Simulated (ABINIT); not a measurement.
# Li2O (Fm-3m): G0W0 in ABINIT against the bands in the screening

How does the gap of Li2O (Fm-3m) converge in the bands in the screening?

Main program and level: ABINIT 10.8.3; LDA and many-body steps on it, plane waves.

Most raw output is cut from this account.

### 1. Starting point

Symmetry: Fm-3m, No. 225, cubic system. Conventional cell: a = 4.610 Å, b = 4.610 Å, c = 4.610 Å, α = 90.00°, β = 90.00°, γ = 90.00°. Nearest to Li lie 4 O at 2.00 Å. O has 8 Li at 2.00 Å nearest. Farther neighbours and most contacts between anions are not listed.

Coordinates:

```cif
data_structure
_symmetry_space_group_name_H-M 'P 1'
_symmetry_Int_Tables_number 1
_cell_length_a 3.2598
_cell_length_b 3.2598
_cell_length_c 3.2598
_cell_angle_alpha 60.000
_cell_angle_beta 60.000
_cell_angle_gamma 60.000
_cell_volume 24.49
loop_
_atom_site_label
_atom_site_type_symbol
_atom_site_fract_x
_atom_site_fract_y
_atom_site_fract_z
_atom_site_occupancy
Li1 Li 0.25000 0.25000 0.25000 1
Li2 Li 0.75000 0.75000 0.75000 1
O3 O 0.00000 0.00000 0.00000 1
```

The cell and positions come from the Crystallography Open Database and are kept as given unless a step says otherwise.

### 2. Screening, 4×4×4 mesh, 14 bands, screening to 130.6 eV

This step: ABINIT 10.8.3; RPA screening on LDA, plane waves, norm-conserving pseudopotentials.

The RPA dielectric matrix is built and inverted for each q.

The input, run.abi:

```
acell 3*1.0 Angstrom
rprim 
  0.000000000000 2.305000000000 2.305000000000
  2.305000000000 0.000000000000 2.305000000000
  2.305000000000 2.305000000000 0.000000000000
ntypat 2
znucl 3 8
natom 3
typat 1 1 2
xred 
  0.250000000000 0.250000000000 0.250000000000
  0.750000000000 0.750000000000 0.750000000000
  0.000000000000 0.000000000000 0.000000000000
pp_dirpath "pseudos"
pseudos "Li.upf, O.upf"
ecut 36
ngkpt 4 4 4
nshiftk 1
shiftk 0 0 0
kptopt 1
chksymbreak 0
istwfk *1
occopt 1
irdwfk 1
optdriver 3
nband 14
ecuteps 4.8
inclvkb 2
awtr 1
symchi 1
indata_prefix "in"
outdata_prefix "out"
tmpdata_prefix "tmp"
```

Launch:

```console
OMP_NUM_THREADS=1 mpirun -n 4 abinit run.abi > log
```

Wall time 2 s (4 MPI ranks of Intel Xeon 6975P-C (Granite Rapids), shared host); peak memory 0.09 GiB; 7 s of CPU time.

This step gave:

- ε∞ with local fields, on this mesh, along the program's q direction: 2.783
- the same without local fields: 2.966
- plasma frequency: 25.99 eV
- plane waves in the screening matrix: 65

Local fields lower ε∞ by 6 %. On a Γ-centred mesh this coarse the value itself is usually too large, while a short band sum pulls it down.

### 3. 14 bands

The self-energy is evaluated for the states that the input lists, and the levels follow from it, in one-shot runs by the linearised quasiparticle equation.

This step: G0W0 on LDA, plane waves, norm-conserving pseudopotentials.

run.abi, as its differences from that of step 2:

```diff
@@ -24,8 +24,17 @@
 irdwfk 1
-optdriver 3
-nband 14
+optdriver 4
+nband 24
+gwcalctyp 0
+ecutsigx 36
+symsigma 1
+nkptgw 2
+kptgw 
+  0.0000000000 0.0000000000 0.0000000000
+  0.5000000000 0.5000000000 0.0000000000
+bdgw 
+  4 10
+  5 9
 ecuteps 4.8
-inclvkb 2
-awtr 1
-symchi 1
+irdscr 1
+ppmodel 1
 indata_prefix "in"
```

It took 2 s on 4 MPI ranks; peak memory 0.13 GiB.

This step gave:

| Property | Result |
| --- | --- |
| G0W0 gap on the points computed | 7.487 eV |
| starting gap on the mesh | 4.840 eV |
| k of the valence top | 0, 0, 0 |
| k of the conduction bottom | 0.5, 0.5, 0 |
| Z at the valence top | 0.783 |
| Z at the conduction bottom | 0.856 |
| least direct G0W0 gap on the computed points | 7.945 eV |

The gap on the mesh goes from 4.84 eV to 7.49 eV, a correction of +2.65 eV.

### 4. Screening, 4×4×4 mesh, 24 bands, screening to 130.6 eV

This step: RPA screening on LDA, plane waves, norm-conserving pseudopotentials.

run.abi, as its differences from that of step 3:

```diff
@@ -24,17 +24,8 @@
 irdwfk 1
-optdriver 4
+optdriver 3
 nband 24
-gwcalctyp 0
-ecutsigx 36
-symsigma 1
-nkptgw 2
-kptgw 
-  0.0000000000 0.0000000000 0.0000000000
-  0.5000000000 0.5000000000 0.0000000000
-bdgw 
-  4 10
-  5 9
 ecuteps 4.8
-irdscr 1
-ppmodel 1
+inclvkb 2
+awtr 1
+symchi 1
 indata_prefix "in"
```

It took 2.8 s on 4 MPI ranks; peak memory 0.1 GiB.

This step gave:

- ε∞ with local fields, on this mesh, along the program's q direction: 2.820
- the same without local fields: 3.053
- plasma frequency: 25.99 eV
- plane waves in the screening matrix: 65

### 5. 24 bands

This step: G0W0 on LDA, plane waves, norm-conserving pseudopotentials.

run.abi, as its differences from that of step 4:

```diff
@@ -24,8 +24,17 @@
 irdwfk 1
-optdriver 3
+optdriver 4
 nband 24
+gwcalctyp 0
+ecutsigx 36
+symsigma 1
+nkptgw 2
+kptgw 
+  0.0000000000 0.0000000000 0.0000000000
+  0.5000000000 0.5000000000 0.0000000000
+bdgw 
+  4 10
+  5 9
 ecuteps 4.8
-inclvkb 2
-awtr 1
-symchi 1
+irdscr 1
+ppmodel 1
 indata_prefix "in"
```

It took 2.1 s on 4 MPI ranks; peak memory 0.12 GiB.

This step gave:

```
G0W0 gap on the points computed              : 7.265 eV
starting gap on the mesh                     : 4.840 eV
k of the valence top                         : 0, 0, 0
k of the conduction bottom                   : 0.5, 0.5, 0
Z at the valence top                         : 0.791
Z at the conduction bottom                   : 0.859
least direct G0W0 gap on the computed points : 7.712 eV
```

Against the run before, the gap moves by −0.222 eV.

### 6. Screening, 4×4×4 mesh, 48 bands, screening to 130.6 eV

This step: RPA screening on LDA, plane waves, norm-conserving pseudopotentials.

run.abi, as its differences from that of step 5:

```diff
@@ -24,17 +24,8 @@
 irdwfk 1
-optdriver 4
-nband 24
-gwcalctyp 0
-ecutsigx 36
-symsigma 1
-nkptgw 2
-kptgw 
-  0.0000000000 0.0000000000 0.0000000000
-  0.5000000000 0.5000000000 0.0000000000
-bdgw 
-  4 10
-  5 9
+optdriver 3
+nband 48
 ecuteps 4.8
-irdscr 1
-ppmodel 1
+inclvkb 2
+awtr 1
+symchi 1
 indata_prefix "in"
```

It took 3.9 s on 4 MPI ranks; peak memory 0.45 GiB.

Numbers from this step:

```
ε∞ with local fields, on this mesh, along the program's q direction : 2.832
the same without local fields                                       : 3.079
plasma frequency                                                    : 25.99 eV
plane waves in the screening matrix                                 : 65
```

### 7. 48 bands

This step: G0W0 on LDA, plane waves, norm-conserving pseudopotentials.

run.abi, as its differences from that of step 6:

```diff
@@ -24,8 +24,17 @@
 irdwfk 1
-optdriver 3
-nband 48
+optdriver 4
+nband 24
+gwcalctyp 0
+ecutsigx 36
+symsigma 1
+nkptgw 2
+kptgw 
+  0.0000000000 0.0000000000 0.0000000000
+  0.5000000000 0.5000000000 0.0000000000
+bdgw 
+  4 10
+  5 9
 ecuteps 4.8
-inclvkb 2
-awtr 1
-symchi 1
+irdscr 1
+ppmodel 1
 indata_prefix "in"
```

Elapsed: 2.1 s, on 4 MPI ranks; peak memory 0.12 GiB; 7.3 s of CPU time.

Numbers from this step:

```
G0W0 gap on the points computed              : 7.146 eV
starting gap on the mesh                     : 4.840 eV
k of the valence top                         : 0, 0, 0
k of the conduction bottom                   : 0.5, 0.5, 0
least direct G0W0 gap on the computed points : 7.588 eV
```

Against the run before, the gap moves by −0.119 eV.

### 8. Side by side

Times are wall times on 4 MPI ranks of Intel Xeon 6975P-C (Granite Rapids), shared host, good to a factor of about two. A run's time includes the screening step that it read.

```csv
run,mesh,bands,screening cutoff (eV),DFT gap (eV),gap on the mesh (eV),direct (eV),ε∞ used,time
14 bands,4×4×4,24,130.6,4.840,7.487,7.945,2.78,4 s
24 bands,4×4×4,24,130.6,4.840,7.265,7.712,2.82,4.9 s
48 bands,4×4×4,24,130.6,4.840,7.146,7.588,2.83,6 s
```

### 9. Outcome

- 14 bands: 7.487 eV
- 24 bands: 7.265 eV
- 48 bands: 7.146 eV
- known limits: not at the basis limit; coarse k mesh

**Reading.** The setting moved: bands in the screening. From 14 bands to 48 bands the gap moves by −0.34 eV. The last step still moves it by −0.119 eV. Bands and screening cutoff are coupled, so a series along one setting does not show full convergence. Bands and cutoff are finite, so the gap is not at the basis limit. The miss can reach some tenths of an eV and take either sign; the mesh is an error of its own. In the G0W0 runs levels were corrected at 2 k points alone, so a gap called «on the mesh» is the least over those, and an edge elsewhere would be missed. The 4×4×4 mesh is coarse for this cell, which bears on the long-range parts of exchange and screening.

[Paths, hosts, dates, memory and timing lines, banners, echoed tables and standing remarks are left out of the program output.]

[Logs are printed without paths, hosts, clocks, repeated set-up lines and the standing remarks that a program may print on its own settings, such as how far it seeks lower states.]

[Runs of the session that timed out or met a known fault of the program may be left out.]

[Hosts, paths, dates, database ids (printed as entryN), source tags and the programs' standing remarks are cut or masked in the printed files.]

[G0W0 gaps are taken among the corrected bands and points alone; a level outside them can change the order at an edge.]

[Where the unnamed code stands beside ABINIT at settings called matched, ABINIT's density can come from a denser mesh and the files from another edition; pairs whose starting gaps differed by over 0.03 eV were left out, so agreement reads better than it is.]
